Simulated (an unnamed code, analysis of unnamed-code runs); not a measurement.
## monolayer CdBr2 with O_Br

We look for the structure, spin, formation energy and gap states of neutral O_Br in monolayer CdBr2. Model: a cell of 27 host atoms with 1 Br taken out and 1 O put in.

Main program and level: unnamed code; plane-wave PAW DFT, PBE; supercells relaxed in a periodic cell with vacuum, the primitive cell and the final single points with the Coulomb interaction cut along the normal.

The database entry behind the starting cell has ideal inner coordinates that were not refined, so it need not match the best structure at ambient conditions.

## 1. Starting point

The cell holds 27 atoms: 9 Cd, 17 Br and 1 O. Its edges and angles: a = 12.183 Å, b = 12.183 Å, c = 33.000 Å, α = 90.0°, β = 90.0°, γ = 120.0°. It derives from CdBr2 (CdBr2 monolayer (from R-3m)), repeated 3×3×1. Vacuum lies along c. Nearest the centre at fractional (0.444, 0.556, 0.548): O15 at 0.00 Å, Cd4 at 2.82 Å, Cd16 at 2.82 Å, Cd13 at 2.82 Å, Br17 at 3.92 Å, Br14 at 3.92 Å, Br26 at 3.92 Å, Br18 at 4.06 Å.

Structure file:

```xyz
27
Lattice="12.1830 0.0000 0.0000 -6.0915 10.5508 0.0000 0.0000 0.0000 33.0000" Properties=species:S:1:pos:R:3
Cd    2.0305    1.1723   16.5000
Br    0.0000    0.0000   14.9321
Br    0.0000    2.3446   18.0679
Cd    0.0000    4.6892   16.5000
Br   -2.0305    3.5169   14.9321
Br   -2.0305    5.8616   18.0679
Cd   -2.0305    8.2062   16.5000
Br   -4.0610    7.0339   14.9321
Br   -4.0610    9.3785   18.0679
Cd    6.0915    1.1723   16.5000
Br    4.0610    0.0000   14.9321
Br    4.0610    2.3446   18.0679
Cd    4.0610    4.6892   16.5000
Br    2.0305    3.5169   14.9321
O     2.0305    5.8616   18.0679
Cd    2.0305    8.2062   16.5000
Br    0.0000    7.0339   14.9321
Br    0.0000    9.3785   18.0679
Cd   10.1525    1.1723   16.5000
Br    8.1220    0.0000   14.9321
Br    8.1220    2.3446   18.0679
Cd    8.1220    4.6892   16.5000
Br    6.0915    3.5169   14.9321
Br    6.0915    5.8616   18.0679
Cd    6.0915    8.2062   16.5000
Br    4.0610    7.0339   14.9321
Br    4.0610    9.3785   18.0679
```

The cell's shortest repeat is 12.2 Å.

## 2. The perfect sheet

One layer is cut from the bulk crystal and relaxed, atoms and in-plane cell, with the Coulomb interaction cut along the normal so that the layer doesn't feel its images.

cell/input.yaml

```yaml
crystal:
  lattice:
    - [3.95, 0.0, 0.0]
    - [-1.975, 3.4208, 0.0]
    - [0.0, 0.0, 27.111667]
  atoms:
    - { symbol: Cd, position: [0.6666667, 0.3333333, 0.5] }
    - { symbol: Br, position: [0.0, 0.0, 0.4426139] }
    - { symbol: Br, position: [0.3333333, 0.6666667, 0.5573861] }
  periodic: [true, true, false]
basis:
  ecutwfc: 420
  xc_grid: 2
hamiltonian:
  xc: pbe
kpoints:
  mp_grid: { grid: [10, 10, 1] }
scf:
  occupations: { method: fermi_dirac, width: 0.02 }
  max_iter: 100
relax:
  f_tol: 0.005
  max_steps: 60
  cell: {}
output:
  forces: true
checkpoint:
  write: "../cell.run"
  compress: false
  write_wavefunctions: false
  write_every: 100000
```

Started as:

```sh
$ dft run input.yaml --threads 4 --pin off --max-ram 15073MiB --backend cpu --events-out ev --progress --plain --runs-dir out
```

Numbers of over 12 decimals in the logs are rounded to 6 here.

Output:

```text
[... repeated set-up lines and file paths are left out, and long positions are rounded to six places ...]
Warning: crystal.periodic: the lattice vector that does not repeat stood 0.000° off the slab's normal, 27.112 Å along it as the deck builds it. [...]
crystal.periodic: the lattice vector that does not repeat stood 0.000° off the slab's normal, 27.112 Å along it as the deck builds it. [...]
Engine: dft, aarch64-unknown-linux-gnu
Pseudopotentials: kind: paw
Pseudopotential: Cd, paw, valence charge 20, recommended cutoff 420 eV (normal), Cd.paw
Pseudopotential: Br, paw, valence charge 7, recommended cutoff 420 eV (normal), Br.paw
Functional definition: PBE
  parameter kappa = 0.804
  parameter beta = 0.066725
  exchange = pbe_x(kappa = kappa, mu = beta*pi^2/3)
  correlation = pbe_c(beta = beta)
Crystal: 3 atoms, lattice volume = 405.680 Å³
Basis set: ecut = 420 eV, 7973 PW (Γ), exchange–correlation on 54×54×432 points (8 copies of the dense FFT grid, shifted against one another)
Bands: 21, of which v1, the nominal top of the filled ones, is band 17 counted from 1 (16 counted from 0)
Symmetry: 12 space group operations
Space group: P-3m1 (ITA 164), of the structure as read, at distance tolerance 7.4e-5 Å
k-points: 14 of 100
Non-local potential: Cd, projectors of the file, l = 0: 3, l = 1: 2, l = 2: 2, l = 3: 1
Non-local potential: Br, projectors of the file, l = 0: 2, l = 1: 2, l = 2: 2
PAW form: soft (Blöchl's): semilocal exchange-correlation on the pseudo side does not see the compensation charge
PAW one-centre angular grid: Cd, 590 points (default); XC on 64 Gauss nodes
PAW one-centre angular grid: Br, 110 points (default); XC on 64 Gauss nodes
Initial density: superposition of atomic densities (neutral atoms: chi_scale 0, normalization atom), corrected by the library's trained network
Initial wavefunctions: pseudopotential atomic-orbital guess
Functional: x = pbe(κ = 0.804, μ = 0.219515), c = pbe(β = 0.066725)
SCF iter   1: F=—  HF=-13823.415178 eV  |F-HF|=—  |Δ(HF+E_count)|=         —  Δρ=3.07e-4  dr2=4.48e-4  ethr=1.77e-3  ⟨swp⟩=17.1  Hψ=2628  notcnv=0
preconditioner: auto → none  [insulator: Δε(μ)=3.427 eV  Ē_g=11.936 eV  σ=0.020 eV  W_gap=1.00  n_scr=16 (ndim 8)  ℏωp=9.4 eV  f_vac=0.773  D(μ)=0.00/eV (n_scr^D=0)  ε∞_Penn≈1.6]
SCF iter   2: F=—  HF=-13823.417431 eV  |F-HF|=—  |Δ(HF+E_count)|=   2.25e-3  Δρ=2.29e-4  dr2=2.56e-4  ethr=1.32e-6  ⟨swp⟩=4.9  Hψ=1275  notcnv=0
SCF iter   3: F=—  HF=-13823.417520 eV  |F-HF|=—  |Δ(HF+E_count)|=   8.91e-5  Δρ=8.50e-5  dr2=3.57e-5  ethr=7.53e-7  ⟨swp⟩=3.4  Hψ=558  notcnv=0
SCF iter   4: F=—  HF=-13823.417714 eV  |F-HF|=—  |Δ(HF+E_count)|=   1.94e-4  Δρ=4.06e-5  dr2=3.66e-6  ethr=1.05e-7  ⟨swp⟩=3.5  Hψ=646  notcnv=0
[...]
relax step   2: F+E_penalty+E_count = -13823.44105407 eV  Δ(F+E_penalty+E_count) = -2.332e-2 eV  max|allowed force component| = 2.929e-1 eV/Å  Δτ_max = 0.1009 Å  P = -0.017 N/m  Ω = 415.340 Å³  energy of the carried Pulay correction = -3.521e-4 eV  fix = [c, alpha, beta]  reactions: c -0.000 N/m  (6 SCF iters, dr2 threshold 3.00e-7 eV, accepted)
[...]
relax step   5: F+E_penalty+E_count = -13823.46664860 eV  Δ(F+E_penalty+E_count) = -3.161e-4 eV  max|allowed force component| = 2.198e-3 eV/Å  Δτ_max = 0.0027 Å  P = +0.019 N/m  Ω = 428.802 Å³  energy of the carried Pulay correction = -8.206e-4 eV  fix = [c, alpha, beta]  reactions: c +0.000 N/m  (5 SCF iters, dr2 threshold 3.28e-8 eV, accepted)
[...]
relax step   6: F+E_penalty+E_count = -13823.46735716 eV  Δ(F+E_penalty+E_count) = -7.086e-4 eV  max|allowed force component| = 2.263e-3 eV/Å  Δτ_max = 0.0000 Å  P = +0.014 N/m  Ω = 428.802 Å³  fix = [c, alpha, beta]  reactions: c +0.000 N/m  stress off target by 1.37e-2 N/m on what of the cell is left free  SCF on the basis re-selected at this cell (its energy is not comparable with the rows above)  (6 SCF iters)
basis re-selected at this cell: Δ(F+E_penalty+E_count) = -7.086e-4 eV, ΔP = -0.006 N/m vs the last step (what re-selecting the basis moved, of the pressure what is left beyond the Pulay correction that the steps carried, after the strain that the cell walked [...]
SCF converged after 6 iterations
Free energy (F): -13823.467357 eV
Harris-Foulkes:  -13823.467357 eV  (|F-HF|=3.17e-10)
Internal energy: -13823.467357 eV  (E = F + TS)
E sigma→0 (E₀):  -13823.467357 eV
Fermi energy:    -5.657935 eV
--- Per-component energies (eV) ---
  E_band       = -953.474196
  E_kinetic    = 769.783522
  E_local      = -49758.778903  (includes V_loc(G=0)·N_el)
  E_nonlocal   = 175.552491
  E_hartree    = 24426.216556
  E_xc         = -703.879221
  E_vxc        = -426.330391  (∫ρ·V_xc dr)
  E_paw        = -8578.368434  (= ΣΔE_a)
  E_vpaw       = -566.133766  (= ΣTr[D̂ρ^β])
  E_aug_tail   = 0.000014  (compensation charges beyond the density's cutoff)
  E_ewald      = 19846.006617
  E_smearing   = -0.000000  (= −TS)
  E_closure    = -0.000000  (closes the sum)
  Σ components = -13823.467357   (vs F -13823.467357, Δ=0.00e0)
--- Forces (eV/Å), atoms counted from 1 ---
  atom   1  Cd     0.00000000    -0.00000000     0.00000000
  atom   2  Br     0.00000000    -0.00000000     0.00226299
  atom   3  Br     0.00000000     0.00000000    -0.00226299
  max |Σ_I F_I| component: 3.70e-17 eV/Å
--- 2D stress c σ (N/m, compression-positive) ---
        0.013726      -0.000000      -0.000000
       -0.000000       0.013726      -0.000000
       -0.000000      -0.000000       0.000000
  P = ½ c Tr σ = 0.0137 N/m
--- Relaxed structure (5 steps of the walk, 5 accepted, 1 SCFs on fresh bases) ---
  F+E_penalty+E_count = -13823.46735716 eV   max|allowed force component| = 2.263e-3 eV/Å   (the final SCF, on the basis selected at the relaxed cell)
  cell:  # Å, volume = 428.8022 Å³
    - [4.061007, 0, 0]
    - [-2.030503, 3.516935, 0]
    - [0, 0, 30.023331]
  atoms:
    - { symbol: Cd, position: [0.666667, 0.333333, 0.451510] }
    - { symbol: Br, position: [-3.382312107171298e-19, 0, 0.399288] }
    - { symbol: Br, position: [0.333333, 0.666667, 0.503732] }
```

Run time: 8.7 s. Hardware: 4 threads of Arm Neoverse V2, shared host; peak memory 0.72 GiB.

The in-plane vectors went from 3.950 and 3.950 Å, as in the bulk, to 4.061 and 4.061 Å; the layer is 3.14 Å thick between its outer atoms.

## 3. Does the sheet stay flat and symmetric?

The defect-free supercell is relaxed from atoms displaced by 0.08 Å at random. A buckling or a charge-density wave of the sheet itself would otherwise be counted to the defect.

pristine.relax/input.yaml

```yaml
crystal:
  lattice:
    - [12.1830205771, 0.0, 0.0]
    - [-6.0915102886, 10.5508053146, 0.0]
    - [0.0, 0.0, 15.0]
  atoms:
    - { symbol: Cd, position: [0.2222222222, 0.1111111111, 0.5] }
    - { symbol: Br, position: [0.0, 0.0, 0.3954755619] }
    - { symbol: Br, position: [0.1111111111, 0.2222222222, 0.6045244381] }
    - { symbol: Cd, position: [0.2222222222, 0.4444444444, 0.5] }
[... 17 atom lines left out ...]
    - { symbol: Cd, position: [0.8888888889, 0.4444444444, 0.5] }
    - { symbol: Br, position: [0.6666666667, 0.3333333333, 0.3954755619] }
    - { symbol: Br, position: [0.7777777778, 0.5555555556, 0.6045244381] }
    - { symbol: Cd, position: [0.8888888889, 0.7777777778, 0.5] }
    - { symbol: Br, position: [0.6666666667, 0.6666666667, 0.3954755619] }
    - { symbol: Br, position: [0.7777777778, 0.8888888889, 0.6045244381] }
basis:
  ecutwfc: 420
  xc_grid: 2
hamiltonian:
  xc: pbe
kpoints:
  mp_grid: { grid: [2, 2, 1] }
scf:
  occupations: { method: fermi_dirac, width: 0.01 }
  max_iter: 100
output:
  forces: true
relax:
  f_tol: 0.015
  max_steps: 100
  random_displacement: { amplitude: 0.08, seed: 9543 }
```

Output:

```text
[...]
Crystal: 27 atoms, lattice volume = 1928.110 Å³
Basis set: ecut = 420 eV, 37689 PW (Γ), exchange–correlation on 180×180×216 points (8 copies of the dense FFT grid, shifted against one another)
Bands: 184, of which v1, the nominal top of the filled ones, is band 153 counted from 1 (152 counted from 0)
Symmetry: 1 space group operations
k-points: 4
[...]
SCF iter   1: F=—  HF=-124410.911037 eV  |F-HF|=—  |Δ(HF+E_count)|=         —  Δρ=4.24e-4  dr2=5.69e-3  ethr=1.77e-3  ⟨swp⟩=9.5  Hψ=3478  notcnv=0  defer=47
[...]
SCF iter   6: F=-124410.940041 eV  HF=-124410.940041 eV  |F-HF|=1.23e-8  |Δ(HF+E_count)|=   7.82e-7  Δρ=3.60e-6  dr2=2.61e-7  ethr=9.67e-10  ⟨swp⟩=3.0  Hψ=2592  notcnv=0
SCF 1 converged in 6 iterations: F = -124410.940041 eV  dr2 = 2.61e-7
[...]
- { symbol: Cd, position: [0.221761, 0.444653, 0.500912] }
    - { symbol: Br, position: [-0.000326, 0.333437, 0.396422] }
    - { symbol: Br, position: [0.110407, 0.555322, 0.605453] }
    - { symbol: Cd, position: [0.221264, 0.777489, 0.500896] }
    - { symbol: Br, position: [-0.001044, 0.666397, 0.396600] }
    - { symbol: Br, position: [0.110062, 0.888687, 0.605257] }
    - { symbol: Cd, position: [0.555000, 0.111107, 0.499616] }
    - { symbol: Br, position: [0.332075, -0.000166, 0.396183] }
    - { symbol: Br, position: [0.444206, 0.222349, 0.604756] }
    - { symbol: Cd, position: [0.554482, 0.444008, 0.499706] }
[...]
- { symbol: Cd, position: [0.554709, 0.777379, 0.499118] }
[...]
- { symbol: Cd, position: [0.888717, 0.110984, 0.500422] }
[...]
- { symbol: Cd, position: [0.887952, 0.443975, 0.501104] }
    - { symbol: Br, position: [0.666111, 0.333178, 0.395637] }
    - { symbol: Br, position: [0.776403, 0.555276, 0.604623] }
    - { symbol: Cd, position: [0.888071, 0.777966, 0.500679] }
    - { symbol: Br, position: [0.666200, 0.666419, 0.395429] }
    - { symbol: Br, position: [0.776595, 0.888875, 0.604715] }
[key lines of the parts left out:]
SCF converged after 3 iterations
Free energy (F): -124411.202673 eV
Fermi energy:    -1.073342 eV
```

It took 60 s on 4 threads; peak memory 5.7 GiB.

A first try of the k-points missed the dense mesh's energy by 23 meV an atom, so the mesh was refined. At a 2×2×1 Γ-centred mesh the symmetric supercell lies within 1 meV an atom of the primitive cell's dense mesh.

It returns to the energy of the symmetric cell, so the symmetric sheet is kept as the host.

## 4. Band edges against the vacuum level

With the interaction cut along the normal, the potential far from the sheet is the zero of energy, so band edges and defect states of different cells share one scale, as long as a cell has no dipole along the normal.

host/input.yaml

```yaml
crystal:
  lattice:
    - [4.061006859, 0.0, 0.0]
    - [-2.0305034295, 3.5169351049, 0.0]
    - [0.0, 0.0, 33.0]
  atoms:
    - { symbol: Cd, position: [0.6666666667, 0.3333333333, 0.5] }
    - { symbol: Br, position: [0.0, 0.0, 0.4524888918] }
    - { symbol: Br, position: [0.3333333333, 0.6666666667, 0.5475111082] }
  periodic: [true, true, false]
basis:
  ecutwfc: 420
  xc_grid: 2
hamiltonian:
  xc: pbe
kpoints:
  mp_grid: { grid: [6, 6, 1] }
  band_path: { path: [VBM, CBM], npoints: 1 }
scf:
  occupations: { method: fixed }
  max_iter: 100
output:
  forces: true
  eigenvalues: true
  write_potential: true
  volumetric_format: npy
```

Output:

```text
[...]
Crystal: 3 atoms, lattice volume = 471.316 Å³
Basis set: ecut = 420 eV, 9171 PW (Γ), exchange–correlation on 60×60×450 points (8 copies of the dense FFT grid, shifted against one another)
Bands: 21, of which v1, the nominal top of the filled ones, is band 17 counted from 1 (16 counted from 0)
Symmetry: 12 space group operations
[...]
k-points: 7 of 36
[...]
SCF iter   1: F=—  HF=-13823.464892 eV  |F-HF|=—  |Δ(HF+E_count)|=         —  Δρ=2.50e-4  dr2=2.16e-4  ethr=1.77e-3  ⟨swp⟩=8.4  Hψ=1008  notcnv=0  defer=14
[...]
SCF iter   6: F=-13823.467045 eV  HF=-13823.467045 eV  |F-HF|=4.36e-9  |Δ(HF+E_count)|=   4.31e-7  Δρ=2.67e-6  dr2=5.09e-8  ethr=2.94e-10  ⟨swp⟩=31.3  Hψ=2091  notcnv=0
SCF 1 converged in 6 iterations: F = -13823.467045 eV  dr2 = 5.09e-8
[...]
NSCF: frozen V_eff on 7 k-points
[...]
SCF converged after 6 iterations
Free energy (F): -13823.467045 eV
[...]
Internal energy: -13823.467045 eV  (E = F + TS)
E sigma→0 (E₀):  -13823.467045 eV
Fermi energy:    -7.299537 eV
[...]
--- Forces (eV/Å), atoms counted from 1 ---
  atom   1  Cd     0.00000000    -0.00000000     0.00000000
  atom   2  Br     0.00000000     0.00000000     0.00225165
  atom   3  Br    -0.00000000    -0.00000000    -0.00225165
  max |Σ_I F_I| component: 4.34e-19 eV/Å
--- Band table (eV; the first three rows and the last of 7) ---
[...]
[... further k-points left out ...]
  ° read free of the cell's end (the report's vacuum.weakly_bound_levels)
```

Wall time 2.8 s (4 threads); peak memory 0.69 GiB.

The column dr2 measures how far the density is from self-consistency, as an energy; F and HF (Harris–Foulkes) agree once it is small.

The band edges were searched for over the zone, on the density of this mesh. The valence top lies 7.30 eV and the conduction bottom 4.06 eV below the vacuum level: a gap of 3.24 eV.

(Part 1 of 2 ends here.)

[Logs are printed without paths, hosts, clocks, repeated set-up lines and the standing remarks that a program may print on its own settings, such as how far it seeks lower states.]

[Hosts, paths, dates, database ids (printed as entryN), source tags and the programs' standing remarks are cut or masked in the printed files.]

[Maps of the electrostatic potential energy from the unnamed code leave out the sawtooth potential of an applied field or a dipole correction, so their vacuum need not be flat.]
